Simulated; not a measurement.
**Charge trapping in a frame of liquid 96GeO2-4CaO (mol %) from 2500 K (71 atoms)**

Does an extra electron or hole in a frame of liquid 96GeO2-4CaO (mol %) from 2500 K (71 atoms) stay spread out, or do the atoms trap it?

Main program and level: unnamed code; Kohn-Sham DFT, revPBE, PAW (set soft_2), plane waves.

### 1. The structure

The cell holds 71 atoms: 23 Ge, 1 Ca and 47 O. Its edges and angles: a = 10.367 Å, b = 10.367 Å, c = 10.367 Å, α = 90.0°, β = 90.0°, γ = 90.0°. 71 atoms (23 Ge, 1 Ca, 47 O) placed at random at 3.67 g/cm³, melted at 4000 K for 10 ps at fixed volume with the Morse and Coulomb pair potential with partial charges (Pedone, Malavasi, Menziani, Cormack and Segre, J. Phys. Chem. B 110, 11780 (2006)). Snapshot at the end of a hold of 10 ps at 2500 K and fixed volume.

Limits known from the start: The starting topology of bonds comes from the classical model, and needn't be the one that DFT or experiment would give. Sampling is at Γ alone, for a cell whose shortest periodic width is 10 Å. The liquid is relaxed first, so the results are those of a frozen frame at zero temperature.

### 2. Single point at the start

The forces at the start show how far the geometry lies from a minimum of this functional.

input.yaml

```yaml
crystal:
  lattice:
    - [10.367, 0.0, 0.0]
    - [0.0, 10.367, 0.0]
    - [0.0, 0.0, 10.367]
  atoms:
    - { symbol: Ge, position: [0.58961, 0.69418, 0.63574] }
    - { symbol: Ge, position: [0.50017, 0.58525, 0.3783] }
    - { symbol: Ge, position: [0.05557, 0.20063, 0.02724] }
    - { symbol: Ge, position: [0.77875, 0.08421, 0.42096] }
    - { symbol: Ge, position: [0.54075, 0.12326, 0.23694] }
    - { symbol: Ge, position: [0.03798, 0.80261, 0.76363] }
    - { symbol: Ge, position: [0.29327, 0.41297, 0.95233] }
    - { symbol: Ge, position: [0.41914, 0.41662, 0.66169] }
    - { symbol: Ge, position: [0.20401, 0.70894, 0.06211] }
    - { symbol: Ge, position: [0.44057, 0.9523, 0.7176] }
    - { symbol: Ge, position: [0.91956, 0.5917, 0.11374] }
    - { symbol: Ge, position: [0.32491, 0.98588, 0.01739] }
    - { symbol: Ge, position: [0.60977, 0.41931, 0.09862] }
    - { symbol: Ge, position: [0.82409, 0.02521, 0.85785] }
    - { symbol: Ge, position: [0.28369, 0.92824, 0.45734] }
    - { symbol: Ge, position: [0.62632, 0.17072, 0.68122] }
    - { symbol: Ge, position: [0.43624, 0.82934, 0.21729] }
    - { symbol: Ge, position: [0.70464, 0.76846, 0.03681] }
    - { symbol: Ge, position: [0.30564, 0.26576, 0.42977] }
    - { symbol: Ge, position: [0.93773, 0.55582, 0.58618] }
    - { symbol: Ge, position: [0.80666, 0.53624, 0.83843] }
    - { symbol: Ge, position: [0.97851, 0.35137, 0.32124] }
    - { symbol: Ge, position: [0.9766, 0.8193, 0.45751] }
    - { symbol: Ca, position: [0.10328, 0.33761, 0.6921] }
    - { symbol: O, position: [0.25607, 0.56276, 0.03074] }
    - { symbol: O, position: [0.73579, 0.9208, 0.97597] }
    - { symbol: O, position: [0.39253, 0.99984, 0.87229] }
    - { symbol: O, position: [0.01543, 0.44632, 0.50784] }
    - { symbol: O, position: [0.18079, 0.33134, 0.35884] }
    - { symbol: O, position: [0.43135, 0.0465, 0.13267] }
    - { symbol: O, position: [0.58119, 0.32125, 0.71389] }
    - { symbol: O, position: [0.62972, 0.67563, 0.48968] }
    - { symbol: O, position: [0.77082, 0.07962, 0.60165] }
    - { symbol: O, position: [0.68299, 0.09671, 0.81854] }
    - { symbol: O, position: [0.17738, 0.31205, 0.94294] }
    - { symbol: O, position: [0.39826, 0.68762, 0.29994] }
    - { symbol: O, position: [0.50425, 0.5502, 0.64804] }
    - { symbol: O, position: [0.32419, 0.90989, 0.61615] }
    - { symbol: O, position: [0.60961, 0.24538, 0.14899] }
    - { symbol: O, position: [0.18526, 0.8059, 0.88597] }
    - { symbol: O, position: [0.15865, 0.8362, 0.40291] }
    - { symbol: O, position: [0.41209, 0.89738, 0.37158] }
    - { symbol: O, position: [0.68654, 0.67681, 0.90925] }
    - { symbol: O, position: [0.30023, 0.82115, 0.10828] }
    - { symbol: O, position: [0.94141, 0.89766, 0.8379] }
    - { symbol: O, position: [0.50157, 0.08446, 0.6369] }
    - { symbol: O, position: [0.85158, 0.2312, 0.3938] }
    - { symbol: O, position: [0.58675, 0.50686, 0.24649] }
    - { symbol: O, position: [0.92537, 0.66887, 0.47162] }
    - { symbol: O, position: [0.45134, 0.41608, 0.01677] }
    - { symbol: O, position: [0.33395, 0.46301, 0.78348] }
    - { symbol: O, position: [0.45712, 0.19427, 0.35982] }
    - { symbol: O, position: [0.01705, 0.26126, 0.15478] }
    - { symbol: O, position: [0.53115, 0.82451, 0.70395] }
    - { symbol: O, position: [0.41474, 0.43828, 0.43973] }
    - { symbol: O, position: [0.70721, 0.42809, 0.95992] }
    - { symbol: O, position: [0.87506, 0.42675, 0.72361] }
    - { symbol: O, position: [0.31476, 0.31103, 0.59178] }
    - { symbol: O, position: [0.25831, 0.09653, 0.43882] }
    - { symbol: O, position: [0.5628, 0.79473, 0.12532] }
    - { symbol: O, position: [0.01014, 0.86157, 0.60154] }
    - { symbol: O, position: [0.80462, 0.64497, 0.71166] }
    - { symbol: O, position: [0.66654, 0.03672, 0.31125] }
    - { symbol: O, position: [0.06618, 0.70338, 0.15638] }
    - { symbol: O, position: [0.92406, 0.17024, 0.91699] }
    - { symbol: O, position: [0.92844, 0.56502, 0.958] }
    - { symbol: O, position: [0.90769, 0.47184, 0.22055] }
    - { symbol: O, position: [0.82314, 0.71782, 0.13018] }
    - { symbol: O, position: [0.15498, 0.06585, 0.02894] }
    - { symbol: O, position: [0.06671, 0.62822, 0.69596] }
    - { symbol: O, position: [0.86853, 0.94863, 0.39238] }
kpoints:
  mp_grid: { grid: [1, 1, 1] }
hamiltonian:
  xc: revpbe
scf:
  occupations: { method: fermi_dirac, width: 0.05 }
output:
  forces: true
```

Started as:

```console
$ dft run input.yaml --threads 4 --pin off --max-ram 8192MiB --backend cpu --events-out ev --progress --plain --runs-dir out
```

Numbers of over 12 decimals in the logs are rounded to 6 here.

The program printed:

```text
[...]
Pseudopotentials: kind: paw
Pseudopotential: Ge, paw, valence charge 14, recommended cutoff 420 eV (normal), Ge.paw
Pseudopotential: Ca, paw, valence charge 10, recommended cutoff 420 eV (normal), Ca.paw
Pseudopotential: O, paw, valence charge 6, recommended cutoff 420 eV (normal), O.paw
[... 5 lines on functional and potentials left out ...]
Crystal: 71 atoms, lattice volume = 1114.190 Å³
Basis set: ecut = 420 eV, 21879 PW (Γ), exchange–correlation on 144×144×144 points (8 copies of the dense FFT grid, shifted against one another)
Bands: 378, of which v1, the nominal top of the filled ones, is band 307 counted from 1 (306 counted from 0)
Symmetry: 1 space group operations
Space group: P1 (ITA 1), of the structure as read, at distance tolerance 1.0e-4 Å
k-points: 1
[... 10 lines on functional and potentials left out ...]
Initial density: superposition of atomic densities (neutral atoms: chi_scale 0, normalization atom), corrected by the library's trained network
Initial wavefunctions: pseudopotential atomic-orbital guess
[...]
SCF iter   1: F=—  HF=-127395.861188 eV  |F-HF|=—  |Δ(HF+E_count)|=         —  Δρ=5.71e-3  dr2=3.54e-1  ethr=1.77e-3  ⟨swp⟩=6.0  Hψ=1499  notcnv=0  defer=56
preconditioner: auto → Resta (q_TF=auto, 2.470 Å⁻¹)  ε∞=2.8  [insulator: Δε(μ)=0.701 eV  Ē_g=20.391 eV  σ=0.050 eV  W_gap=1.00  n_scr=256 (ndim 8)  ℏωp=27.5 eV  f_vac=0.265  D(μ)=0.07/eV (n_scr^D=0)  ε∞_Penn≈2.8]
SCF iter   2: F=—  HF=-127395.804070 eV  |F-HF|=—  |Δ(HF+E_count)|=   5.71e-2  Δρ=2.91e-3  dr2=5.32e-2  ethr=5.76e-5  ⟨swp⟩=2.0  Hψ=588  notcnv=0  defer=60
SCF iter   3: F=—  HF=-127395.801907 eV  |F-HF|=—  |Δ(HF+E_count)|=   2.16e-3  Δρ=1.25e-3  dr2=1.64e-2  ethr=8.67e-6  ⟨swp⟩=2.0  Hψ=485  notcnv=0  defer=38
automatic band count: iteration 3 solves 356 bands in place of 378: the levels show a gap, and the empty bands left out lie too high to hold charge; the band table lists the bands solved (type scf.n_extra_bands for more)
SCF iter   4: F=—  HF=-127395.803098 eV  |F-HF|=—  |Δ(HF+E_count)|=   1.19e-3  Δρ=6.16e-4  dr2=4.35e-3  ethr=2.67e-6  ⟨swp⟩=2.0  Hψ=473  notcnv=0  defer=38
SCF iter   5: F=—  HF=-127395.802809 eV  |F-HF|=—  |Δ(HF+E_count)|=   2.89e-4  Δρ=2.12e-4  dr2=5.27e-4  ethr=7.09e-7  ⟨swp⟩=2.0  Hψ=473  notcnv=0  defer=38
[...]
SCF iter  10: F=—  HF=-127395.804507 eV  |F-HF|=—  |Δ(HF+E_count)|=   6.44e-7  Δρ=3.62e-6  dr2=1.30e-7  ethr=1.04e-10  ⟨swp⟩=2.0  Hψ=474  notcnv=0  defer=38
SCF iter  11: F=-127395.804507 eV  HF=-127395.804507 eV  |F-HF|=2.58e-8  |Δ(HF+E_count)|=   1.52e-7  Δρ=1.82e-6  dr2=3.48e-8  ethr=1.63e-11  ⟨swp⟩=4.0  Hψ=1078  notcnv=0
SCF 1 converged in 11 iterations: F = -127395.804507 eV  dr2 = 3.48e-8
[...]
SCF converged after 11 iterations
Free energy (F): -127395.804507 eV
Harris-Foulkes:  -127395.804507 eV  (|F-HF|=2.58e-8)
Internal energy: -127395.793623 eV  (E = F + TS)
E sigma→0 (E₀):  -127395.799065 eV
Entropy (-TS):   -0.010884 eV (-0.153 meV/atom)
Fermi energy:    4.411076 eV
--- Per-component energies (eV) ---
[...]
Σ components = -127395.804507   (vs F -127395.804507, Δ=0.00e0)
--- Forces (eV/Å), atoms counted from 1 ---
  atom   1  Ge     1.02934455    -2.81531294     5.76164073
  atom   2  Ge     0.77574221    -3.96523765    -0.01424691
  atom   3  Ge     2.13875721    -3.83741167    -7.91515915
  atom   4  Ge     1.72038175    -0.30507714     2.70174399
[...]
atom  71  O      2.77058143    -3.43638132    -0.19495762
  max |Σ_I F_I| component: 1.22e-5 eV/Å
```

The job ended after 12 s (4 threads of Arm Neoverse V1, shared host; peak memory 1.4 GiB).

In the SCF lines HF is the Harris–Foulkes energy and dr2 the Hartree energy of the density residual, in eV; the loop may stop once dr2 is under the threshold and the program's other checks hold. Hψ counts applications of the Hamiltonian.

The r.m.s. force at the start is 2.8 eV/Å.

### 3. Relaxation

The atoms are relaxed in the fixed cell, aiming at the force tolerance of the input.

input.yaml

```yaml
crystal:
  lattice:
    - [10.367, 0.0, 0.0]
    - [0.0, 10.367, 0.0]
    - [0.0, 0.0, 10.367]
  atoms:
    [... the 71 atom lines of step 2 ...]
kpoints:
  mp_grid: { grid: [1, 1, 1] }
hamiltonian:
  xc: revpbe
scf:
  occupations: { method: fermi_dirac, width: 0.05 }
output:
  forces: true
relax:
  f_tol: 0.06
  max_steps: 150
```

The program printed:

```text
[...]
Crystal: 71 atoms, lattice volume = 1114.190 Å³
Basis set: ecut = 420 eV, 21879 PW (Γ), exchange–correlation on 144×144×144 points (8 copies of the dense FFT grid, shifted against one another)
Bands: 378, of which v1, the nominal top of the filled ones, is band 307 counted from 1 (306 counted from 0)
Symmetry: 1 space group operations
[...]
k-points: 1
[...]
SCF iter   1: F=—  HF=-127395.861188 eV  |F-HF|=—  |Δ(HF+E_count)|=         —  Δρ=5.71e-3  dr2=3.54e-1  ethr=1.77e-3  ⟨swp⟩=6.0  Hψ=1499  notcnv=0  defer=56
[...]
SCF iter   7: F=-127395.804498 eV  HF=-127395.804489 eV  |F-HF|=9.41e-6  |Δ(HF+E_count)|=   2.95e-5  Δρ=4.09e-5  dr2=1.86e-5  ethr=1.47e-8  ⟨swp⟩=2.0  Hψ=1149  notcnv=0
SCF 1 converged in 7 iterations: F = -127395.804498 eV  dr2 = 1.86e-5
[...]
relax step   1: F+E_penalty+E_count = -127395.80449804 eV  Δ(F+E_penalty+E_count) = +0.000e0 eV  max|allowed force component| = 9.427e0 eV/Å  Δτ_max = 0.0000 Å  (7 SCF iters, dr2 threshold 9.00e-5 eV, accepted)
[...]
relax step   2: F+E_penalty+E_count = -127409.90251457 eV  Δ(F+E_penalty+E_count) = -1.410e1 eV  max|allowed force component| = 4.069e0 eV/Å  Δτ_max = 0.1947 Å  (9 SCF iters, dr2 threshold 1.00e-4 eV, accepted)
[...]
relax step   3: F+E_penalty+E_count = -127417.14657645 eV  Δ(F+E_penalty+E_count) = -7.244e0 eV  max|allowed force component| = 1.897e0 eV/Å  Δτ_max = 0.1949 Å  (8 SCF iters, dr2 threshold 1.00e-4 eV, accepted)
relax step   4: F+E_penalty+E_count = -127419.15314064 eV  Δ(F+E_penalty+E_count) = -2.007e0 eV  max|allowed force component| = 1.210e0 eV/Å  Δτ_max = 0.1949 Å  (8 SCF iters, dr2 threshold 1.00e-4 eV, accepted)
relax step   5: F+E_penalty+E_count = -127420.34645140 eV  Δ(F+E_penalty+E_count) = -1.193e0 eV  max|allowed force component| = 8.165e-1 eV/Å  Δτ_max = 0.2000 Å  (8 SCF iters, dr2 threshold 1.00e-4 eV, accepted)
relax step   6: F+E_penalty+E_count = -127421.10525882 eV  Δ(F+E_penalty+E_count) = -7.588e-1 eV  max|allowed force component| = 3.830e-1 eV/Å  Δτ_max = 0.2000 Å  (8 SCF iters, dr2 threshold 1.00e-4 eV, accepted)
relax step   7: F+E_penalty+E_count = -127421.49198352 eV  Δ(F+E_penalty+E_count) = -3.867e-1 eV  max|allowed force component| = 2.307e-1 eV/Å  Δτ_max = 0.2000 Å  (8 SCF iters, dr2 threshold 3.23e-5 eV, accepted)
relax step   8: F+E_penalty+E_count = -127421.73010734 eV  Δ(F+E_penalty+E_count) = -2.381e-1 eV  max|allowed force component| = 2.336e-1 eV/Å  Δτ_max = 0.2000 Å  (8 SCF iters, dr2 threshold 1.17e-5 eV, accepted)
relax step   9: F+E_penalty+E_count = -127421.83782334 eV  Δ(F+E_penalty+E_count) = -1.077e-1 eV  max|allowed force component| = 5.979e-1 eV/Å  Δτ_max = 0.1946 Å  (8 SCF iters, dr2 threshold 1.98e-5 eV, accepted)
relax step  10: F+E_penalty+E_count = -127421.88337649 eV  Δ(F+E_penalty+E_count) = -4.555e-2 eV  max|allowed force component| = 6.217e-1 eV/Å  Δτ_max = 0.1970 Å  (6 SCF iters, dr2 threshold 1.00e-4 eV, accepted)
relax step  11: F+E_penalty+E_count = -127422.11137767 eV  Δ(F+E_penalty+E_count) = -2.280e-1 eV  max|allowed force component| = 2.830e-1 eV/Å  Δτ_max = 0.2000 Å  (8 SCF iters, dr2 threshold 1.00e-4 eV, accepted)
relax step  12: F+E_penalty+E_count = -127422.18606961 eV  Δ(F+E_penalty+E_count) = -7.469e-2 eV  max|allowed force component| = 4.335e-1 eV/Å  Δτ_max = 0.1987 Å  (8 SCF iters, dr2 threshold 1.66e-5 eV, accepted)
relax step  13: F+E_penalty+E_count = -127422.27946951 eV  Δ(F+E_penalty+E_count) = -9.340e-2 eV  max|allowed force component| = 2.722e-1 eV/Å  Δτ_max = 0.2000 Å  (6 SCF iters, dr2 threshold 3.89e-5 eV, accepted)
relax step  14: F+E_penalty+E_count = -127422.33668980 eV  Δ(F+E_penalty+E_count) = -5.722e-2 eV  max|allowed force component| = 1.644e-1 eV/Å  Δτ_max = 0.1912 Å  (6 SCF iters, dr2 threshold 2.92e-5 eV, accepted)
relax step  15: F+E_penalty+E_count = -127422.36586519 eV  Δ(F+E_penalty+E_count) = -2.918e-2 eV  max|allowed force component| = 1.940e-1 eV/Å  Δτ_max = 0.1932 Å  (7 SCF iters, dr2 threshold 9.84e-6 eV, accepted)
relax step  16: F+E_penalty+E_count = -127422.37432345 eV  Δ(F+E_penalty+E_count) = -8.458e-3 eV  max|allowed force component| = 1.862e-1 eV/Å  Δτ_max = 0.2000 Å  (7 SCF iters, dr2 threshold 1.37e-5 eV, accepted)
relax step  17: F+E_penalty+E_count = -127422.39029193 eV  Δ(F+E_penalty+E_count) = -1.597e-2 eV  max|allowed force component| = 1.219e-1 eV/Å  Δτ_max = 0.0981 Å  (6 SCF iters, dr2 threshold 3.19e-5 eV, accepted)
relax step  18: F+E_penalty+E_count = -127422.39580777 eV  Δ(F+E_penalty+E_count) = -5.516e-3 eV  max|allowed force component| = 1.588e-1 eV/Å  Δτ_max = 0.0408 Å  (6 SCF iters, dr2 threshold 6.36e-6 eV, accepted)
relax step  19: F+E_penalty+E_count = -127422.40373089 eV  Δ(F+E_penalty+E_count) = -7.923e-3 eV  max|allowed force component| = 6.357e-2 eV/Å  Δτ_max = 0.0378 Å  (6 SCF iters, dr2 threshold 1.08e-5 eV, accepted)
[...]
relax step  20: F+E_penalty+E_count = -127422.40701082 eV  Δ(F+E_penalty+E_count) = -3.280e-3 eV  max|allowed force component| = 4.223e-2 eV/Å  Δτ_max = 0.0214 Å  (9 SCF iters, accepted)
SCF converged after 9 iterations
Free energy (F): -127422.407011 eV
[...]
Internal energy: -127422.407008 eV  (E = F + TS)
E sigma→0 (E₀):  -127422.407009 eV
Entropy (-TS):   -0.000003 eV (-0.000 meV/atom)
Fermi energy:    4.640213 eV
[...]
--- Forces (eV/Å), atoms counted from 1 ---
  atom   1  Ge     0.02155620    -0.02490253     0.01404815
  atom   2  Ge     0.00034229     0.01583762     0.00017152
  atom   3  Ge     0.00347879     0.02274927     0.00911712
  atom   4  Ge    -0.00432726     0.00270483    -0.00398530
  atom   5  Ge    -0.00151398    -0.00643625     0.00459648
  atom   6  Ge    -0.01342531    -0.02618627     0.00056681
  atom   7  Ge     0.00094809     0.01114687    -0.04223058
  atom   8  Ge    -0.03126526     0.00994187     0.01777909
  atom   9  Ge     0.00154042    -0.01488452    -0.01140432
  atom  10  Ge     0.00710963    -0.01042746     0.00209753
  atom  11  Ge    -0.00742114     0.01343271     0.00465549
  atom  12  Ge     0.01329756    -0.00621375     0.00202541
  atom  13  Ge    -0.00165358     0.00554430    -0.00911185
  atom  14  Ge    -0.00337942    -0.00184362     0.00115222
[...]
atom  70  O     -0.01701207    -0.00941021    -0.00044854
  atom  71  O     -0.00112523     0.00210939    -0.00328578
  max |Σ_I F_I| component: 4.30e-5 eV/Å
--- Relaxed structure (20 steps of the walk, 20 accepted, 0 SCFs on fresh bases) ---
  F+E_penalty+E_count = -127422.40701082 eV   max|allowed force component| = 4.223e-2 eV/Å
  atoms:
    - { symbol: Ge, position: [0.586308, 0.652230, 0.624727] }
    - { symbol: Ge, position: [0.499051, 0.550512, 0.354815] }
    - { symbol: Ge, position: [0.085315, 0.206259, 0.023819] }
    - { symbol: Ge, position: [0.809048, 0.104627, 0.414909] }
[...]
- { symbol: O, position: [0.911455, 0.971678, 0.386106] }
```

Wall time 3.1 min (4 threads); peak memory 1.5 GiB; 12 min of CPU time.

The relaxation converged after 20 steps, 26.6 eV below its start, with a largest force component of 0.042 eV/Å.

(Part 1 of 5 ends here.)

[Logs are printed without paths, hosts, clocks, repeated set-up lines and the standing remarks that a program may print on its own settings, such as how far it seeks lower states.]

[Hosts, paths, dates, database ids (printed as entryN), source tags and the programs' standing remarks are cut or masked in the printed files.]
